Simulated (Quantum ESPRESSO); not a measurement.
## LiBr (Fm-3m): zone-centre phonons

Which modes does LiBr (Fm-3m) have at the zone centre?

Calculated with Quantum ESPRESSO 7.5; DFT LDA, scalar-relativistic, plane waves, PseudoDojo norm-conserving pseudopotentials.

### 1. Set-up

It takes space group Fm-3m (No. 225, cubic). The conventional cell has a = 5.501 Å, b = 5.501 Å, c = 5.501 Å, α = 90.00°, β = 90.00°, γ = 90.00°. Nearest to Li lie 6 Br at 2.75 Å. Br has 6 Li at 2.75 Å nearest. Farther neighbours and most contacts between anions are not listed.

### 2. A first look

A cheap run with smearing and empty bands tells whether the crystal has a gap, which decides between fixed occupations and smearing later on.

Input file probe.in:

```
&CONTROL
  calculation = 'scf'
  prefix      = 'x'
  outdir      = './tmp'
  pseudo_dir  = './pseudo'
  tprnfor     = .true.
  tstress     = .true.
  verbosity   = 'high'
/
&SYSTEM
  ibrav       = 0
  nat         = 2
  ntyp        = 2
  ecutwfc     = 74.0
  occupations = 'smearing'
  smearing    = 'gaussian'
  degauss     = 0.01
/
&ELECTRONS
  conv_thr         = 1.0d-07
  mixing_beta      = 0.7
  electron_maxstep = 100
/
ATOMIC_SPECIES
 Li      6.9400  Li.upf
 Br     79.9040  Br.upf
CELL_PARAMETERS angstrom
     0.000000000    2.750650000    2.750650000
     2.750650000    0.000000000    2.750650000
     2.750650000    2.750650000    0.000000000
ATOMIC_POSITIONS crystal
 Li     0.000000000   0.000000000   0.000000000
 Br     0.500000000   0.500000000   0.500000000
K_POINTS automatic
 6 6 6 0 0 0
```

On the command line:

```bash
OMP_NUM_THREADS=1 mpirun -n 4 pw.x -nk 4 -in probe.in > probe.out
```

What it wrote:

```text
[banners, grids, parts of the stress and lines that vanish by symmetry left out]
Program PWSCF v.7.5
     Message from routine setup:
     using ibrav=0 with symmetry is DISCOURAGED, use correct ibrav instead
[...]
kinetic-energy cutoff     =      74.0000  Ry
     charge density cutoff     =     296.0000  Ry
     scf convergence threshold =      1.0E-07
[...]
Exchange-correlation= SLA  PW   NOGX NOGC
                           (   1   4   0   0   0   0   0)
[...]
48 Sym. Ops., with inversion, found
[...]
(     0          1          0      )
                  (     0          0          1      )
[...]
( -0.0000000  1.0000000  0.0000000 )
                  ( -0.0000000  0.0000000  1.0000000 )
[...]
(     1          0         -1      )
                  (     0          0         -1      )
[...]
(  0.0000000 -1.0000000 -0.0000000 )
[...]
(    -1          1          0      )
                  (     0          1         -1      )
[...]
( -1.0000000  0.0000000 -0.0000000 )
                  ( -0.0000000  1.0000000 -0.0000000 )
[...]
number of k points=    16  Gaussian smearing, width (Ry)=  0.0100
[...]
End of self-consistent calculation
[...]
the Fermi energy is     4.3652 ev
!    total energy              =     -46.02896098 Ry
[...]
convergence has been achieved in   5 iterations
[...]
atom    1 type  1   force =     0.00000000   -0.00000000    0.00000000
     atom    2 type  2   force =     0.00000000    0.00000000   -0.00000000
[...]
Total force =     0.000000     Total SCF correction =     0.000000
[...]
total   stress  (Ry/bohr**3)                   (kbar)     P=      -28.35
[...]
XML data file, charge density, pseudopotentials, collected wavefunctions

   JOB DONE.
```

Wall time 2.1 s (4 MPI ranks of Intel Xeon Platinum 8559C (Emerald Rapids), shared host).

Numbers from this step:

```yaml
volume_per_atom: 20.81 Å³
pressure: -2.835 GPa
gap_on_the_k_mesh: 4.643 eV
```

A gap of 4.6 eV opens on this mesh, so the crystal is taken as an insulator; the start stands at -2.8 GPa.

### 3. Relaxing the cell and atoms

The relaxation runs at a cutoff a fifth above that of the response, since stress converges more slowly with the basis than frequencies do. Forces and stress are brought to rest with tight thresholds.

Input file relax.in:

```
&CONTROL
  calculation   = 'vc-relax'
  prefix        = 'x'
  outdir        = './tmp'
  pseudo_dir    = './pseudo'
  tprnfor       = .true.
  tstress       = .true.
  forc_conv_thr = 2.0d-05
  etot_conv_thr = 1.0d-07
  nstep         = 40
/
&SYSTEM
  ibrav       = 0
  nat         = 2
  ntyp        = 2
  ecutwfc     = 89
  occupations = 'fixed'
  nbnd        = 7
/
&ELECTRONS
  conv_thr         = 1.0d-11
  mixing_beta      = 0.7
  electron_maxstep = 100
/
&IONS
/
&CELL
  press_conv_thr = 0.2
/
ATOMIC_SPECIES
 Li      6.9400  Li.upf
 Br     79.9040  Br.upf
CELL_PARAMETERS angstrom
     0.000000000    2.750650000    2.750650000
     2.750650000    0.000000000    2.750650000
     2.750650000    2.750650000    0.000000000
ATOMIC_POSITIONS crystal
 Li     0.000000000   0.000000000   0.000000000
 Br     0.500000000   0.500000000   0.500000000
K_POINTS automatic
 6 6 6 0 0 0
```

On the command line:

```bash
OMP_NUM_THREADS=1 mpirun -n 4 pw.x -nk 4 -in relax.in > relax.out
```

What it wrote:

```text
[banners, grids, parts of the stress and lines that vanish by symmetry left out]
[banner, memory and clock lines left out]
Program PWSCF v.7.5

[...]
kinetic-energy cutoff     =      89.0000  Ry
     charge density cutoff     =     356.0000  Ry
     scf convergence threshold =      1.0E-11
[...]
energy convergence thresh.=      1.0E-07
     force convergence thresh. =      2.0E-05
     press convergence thresh. =      2.0E-01
     Exchange-correlation= SLA  PW   NOGX NOGC
                           (   1   4   0   0   0   0   0)
[...]
48 Sym. Ops., with inversion, found
[...]
number of k points=    16
[...]
End of self-consistent calculation
[...]
highest occupied, lowest unoccupied level (ev):     1.7657    6.4097
!    total energy              =     -46.02897389 Ry
[...]
convergence has been achieved in   8 iterations
[...]
atom    1 type  1   force =     0.00000000    0.00000000    0.00000000
     atom    2 type  2   force =     0.00000000    0.00000000   -0.00000000
     Total force =     0.000000     Total SCF correction =     0.000000
[...]
total   stress  (Ry/bohr**3)                   (kbar)     P=      -27.98
[...]
number of bfgs steps    =   0
[...]
CELL_PARAMETERS (angstrom)
[...]
ATOMIC_POSITIONS (crystal)
Li               0.0000000000        0.0000000000        0.0000000000
Br               0.5000000000        0.5000000000        0.5000000000
[...]
New effective cutoffs (rho, wfc):  358.46   89.85
[...]
End of self-consistent calculation
[...]
highest occupied, lowest unoccupied level (ev):     1.8905    6.5971
!    total energy              =     -46.02969260 Ry
[...]
convergence has been achieved in   5 iterations
[...]
atom    1 type  1   force =    -0.00000000   -0.00000000    0.00000000
     atom    2 type  2   force =     0.00000000    0.00000000   -0.00000000
     Total force =     0.000000     Total SCF correction =     0.000000
[...]
total   stress  (Ry/bohr**3)                   (kbar)     P=      -24.99
[...]
number of bfgs steps    =   1
[...]
WARNING: bfgs curvature condition failed, Theta= 0.904
[...]
CELL_PARAMETERS (angstrom)
[...]
ATOMIC_POSITIONS (crystal)
Li               0.0000000000        0.0000000000       -0.0000000000
Br               0.5000000000        0.5000000000        0.5000000000
[...]
New effective cutoffs (rho, wfc):  363.65   91.15
[...]
End of self-consistent calculation
[...]
highest occupied, lowest unoccupied level (ev):     2.0830    6.8873
!    total energy              =     -46.03059984 Ry
[...]
convergence has been achieved in   6 iterations
[...]
atom    1 type  1   force =     0.00000000   -0.00000000    0.00000000
     atom    2 type  2   force =    -0.00000000    0.00000000   -0.00000000
     Total force =     0.000000     Total SCF correction =     0.000000
[...]
total   stress  (Ry/bohr**3)                   (kbar)     P=      -20.06
[...]
number of bfgs steps    =   2
[...]
CELL_PARAMETERS (angstrom)
[...]
ATOMIC_POSITIONS (crystal)
[...]
New effective cutoffs (rho, wfc):  371.66   93.16
[...]
End of self-consistent calculation
[...]
Total force =     0.000000     Total SCF correction =     0.000000
[...]
total   stress  (Ry/bohr**3)                   (kbar)     P=      -11.54
[...]
number of bfgs steps    =   3
[...]
CELL_PARAMETERS (angstrom)
[...]
ATOMIC_POSITIONS (crystal)
[...]
New effective cutoffs (rho, wfc):  382.36   95.84
[...]
End of self-consistent calculation
[...]
highest occupied, lowest unoccupied level (ev):     2.7949    7.9707
!    total energy              =     -46.03192805 Ry
[...]
convergence has been achieved in   7 iterations
[...]
atom    1 type  1   force =     0.00000000   -0.00000000    0.00000000
     atom    2 type  2   force =     0.00000000    0.00000000    0.00000000
     Total force =     0.000000     Total SCF correction =     0.000000
[...]
total   stress  (Ry/bohr**3)                   (kbar)     P=        1.68
[...]
number of bfgs steps    =   4
[...]
CELL_PARAMETERS (angstrom)
[...]
ATOMIC_POSITIONS (crystal)
[...]
New effective cutoffs (rho, wfc):  381.00   95.50
[...]
End of self-consistent calculation
[...]
highest occupied, lowest unoccupied level (ev):     2.7424    7.8903
!    total energy              =     -46.03193518 Ry
[...]
convergence has been achieved in   5 iterations
[...]
atom    1 type  1   force =     0.00000000   -0.00000000    0.00000000
     atom    2 type  2   force =    -0.00000000    0.00000000   -0.00000000
     Total force =     0.000000     Total SCF correction =     0.000000
[...]
total   stress  (Ry/bohr**3)                   (kbar)     P=       -0.11
[...]
number of bfgs steps    =   5
[...]
CELL_PARAMETERS (angstrom)
[...]
ATOMIC_POSITIONS (crystal)
[...]
New effective cutoffs (rho, wfc):  381.09   95.52
[...]
End of self-consistent calculation
[...]
highest occupied, lowest unoccupied level (ev):     2.7456    7.8953
!    total energy              =     -46.03193521 Ry
[...]
convergence has been achieved in   4 iterations
[...]
atom    1 type  1   force =    -0.00000000   -0.00000000    0.00000000
     atom    2 type  2   force =    -0.00000000   -0.00000000    0.00000000
     Total force =     0.000000     Total SCF correction =     0.000000
[...]
total   stress  (Ry/bohr**3)                   (kbar)     P=       -0.00
[...]
bfgs converged in   7 scf cycles and   6 bfgs steps
[...]
End of BFGS Geometry Optimization
     Final enthalpy           =     -46.0319352103 Ry
     File ./tmp/x.bfgs deleted, as requested
[...]
CELL_PARAMETERS (angstrom)
[...]
ATOMIC_POSITIONS (crystal)
Li              -0.0000000000        0.0000000000       -0.0000000000
Br               0.5000000000        0.5000000000        0.5000000000
[...]
Final scf calculation at the relaxed structure.
[...]
kinetic-energy cutoff     =      89.0000  Ry
     charge density cutoff     =     356.0000  Ry
     scf convergence threshold =      1.0E-13
[...]
press convergence thresh. =      2.0E-01
     Exchange-correlation= SLA  PW   NOGX NOGC
                           (   1   4   0   0   0   0   0)
[...]
48 Sym. Ops., with inversion, found
[...]
number of k points=    16
[...]
c_bands:  1 eigenvalues not converged
[...]
End of self-consistent calculation
[...]
highest occupied, lowest unoccupied level (ev):     2.7456    7.8953
!    total energy              =     -46.03193093 Ry
[...]
convergence has been achieved in   9 iterations
[...]
atom    1 type  1   force =    -0.00000000   -0.00000000    0.00000000
     atom    2 type  2   force =     0.00000000   -0.00000000    0.00000000
     Total force =     0.000000     Total SCF correction =     0.000000
[...]
total   stress  (Ry/bohr**3)                   (kbar)     P=       -0.01
[...]
XML data file, charge density, pseudopotentials, collected wavefunctions
```

Wall time 10 s (4 MPI ranks); 40 s of CPU time.

Step by step:

| step | energy less that of the first step (eV) | largest force (eV/Å) | pressure (GPa) | volume (Å³) |
| --- | --- | --- | --- | --- |
| 1 | 0.0000 | 0.0000 | -2.80 | 41.62 |
| 2 | -0.0098 | 0.0000 | -2.50 | 41.03 |
| 3 | -0.0221 | 0.0000 | -2.01 | 40.16 |
| 4 | -0.0350 | 0.0000 | -1.15 | 38.87 |
| 5 | -0.0402 | 0.0000 | 0.17 | 37.25 |
| 6 | -0.0403 | 0.0000 | -0.01 | 37.44 |
| 7 | -0.0403 | 0.0000 | 0.00 | 37.43 |
| 8 | -0.0402 | 0.0000 | 0.00 | 37.43 |

| conventional cell, symmetrised | before | after | change |
| --- | --- | --- | --- |
| a (Å) | 5.501 | 5.310 | -3.5 % |
| b (Å) | 5.501 | 5.310 | -3.5 % |
| c (Å) | 5.501 | 5.310 | -3.5 % |
| volume (Å³/atom) | 20.81 | 18.72 | -10.1 % |

The relaxed structure:

```
CELL_PARAMETERS angstrom
0.00000 2.65505 2.65505
2.65505 0.00000 2.65505
2.65505 2.65505 0.00000
ATOMIC_POSITIONS crystal
Li 0.00000 0.00000 0.00000
Br 0.50000 0.50000 0.50000
```

The last row of the table of steps is pw.x's closing run on a basis chosen anew for the final cell, so its energy can jump.

Numbers from this step:

```
volume per atom   : 18.72 Å³
pressure          : -0.001 GPa
gap on the k-mesh : 5.150 eV
```

The volume changes by -10.1 % from the cell with which this run began.

### 4. Ground state

Perturbation theory inherits every error of the wavefunctions, so the threshold is set near the limit of the arithmetic. With a gap, occupations are fixed, which also allows the response to an electric field.

Input file scf.in:

```
&CONTROL
  calculation = 'scf'
  prefix      = 'x'
  outdir      = './tmp'
  pseudo_dir  = './pseudo'
  tprnfor     = .true.
  tstress     = .true.
/
&SYSTEM
  ibrav       = 0
  nat         = 2
  ntyp        = 2
  ecutwfc     = 74.0
  occupations = 'fixed'
  nbnd        = 7
/
&ELECTRONS
  conv_thr         = 1.0d-12
  mixing_beta      = 0.7
  electron_maxstep = 100
/
ATOMIC_SPECIES
 Li      6.9400  Li.upf
 Br     79.9040  Br.upf
CELL_PARAMETERS angstrom
     0.000000000    2.655045218    2.655045218
     2.655045218    0.000000000    2.655045218
     2.655045218    2.655045218    0.000000000
ATOMIC_POSITIONS crystal
 Li     0.000000000   0.000000000   0.000000000
 Br     0.500000000   0.500000000   0.500000000
K_POINTS automatic
 6 6 6 0 0 0
```

On the command line:

```bash
OMP_NUM_THREADS=1 mpirun -n 4 pw.x -nk 4 -in scf.in > scf.out
```

What it wrote:

```text
[banners, grids, parts of the stress and lines that vanish by symmetry left out]
[banner, memory and clock lines left out]
Program PWSCF v.7.5

[...]
kinetic-energy cutoff     =      74.0000  Ry
     charge density cutoff     =     296.0000  Ry
     scf convergence threshold =      1.0E-12
[...]
Exchange-correlation= SLA  PW   NOGX NOGC
                           (   1   4   0   0   0   0   0)
[...]
48 Sym. Ops., with inversion, found
[...]
number of k points=    16
[...]
End of self-consistent calculation
[...]
highest occupied, lowest unoccupied level (ev):     2.7457    7.8953
!    total energy              =     -46.03191777 Ry
[...]
convergence has been achieved in   8 iterations
[...]
atom    1 type  1   force =     0.00000000    0.00000000    0.00000000
     atom    2 type  2   force =     0.00000000   -0.00000000   -0.00000000
     Total force =     0.000000     Total SCF correction =     0.000000
[...]
total   stress  (Ry/bohr**3)                   (kbar)     P=       -0.10
[...]
XML data file, charge density, pseudopotentials, collected wavefunctions
```

Elapsed: 2.3 s, on 4 MPI ranks; 8.2 s of CPU time.

Numbers from this step:

```yaml
pressure: -0.01 GPa
```

The cell stands at -0.01 GPa, close enough for phonons.

(Part 1 of 2 ends here.)

[Host names and launcher messages were left out of these logs when they were recorded.]

[Logs are printed without paths, hosts, clocks, repeated set-up lines and the standing remarks that a program may print on its own settings, such as how far it seeks lower states.]

[Hosts, paths, dates, database ids (printed as entryN), source tags and the programs' standing remarks are cut or masked in the printed files.]
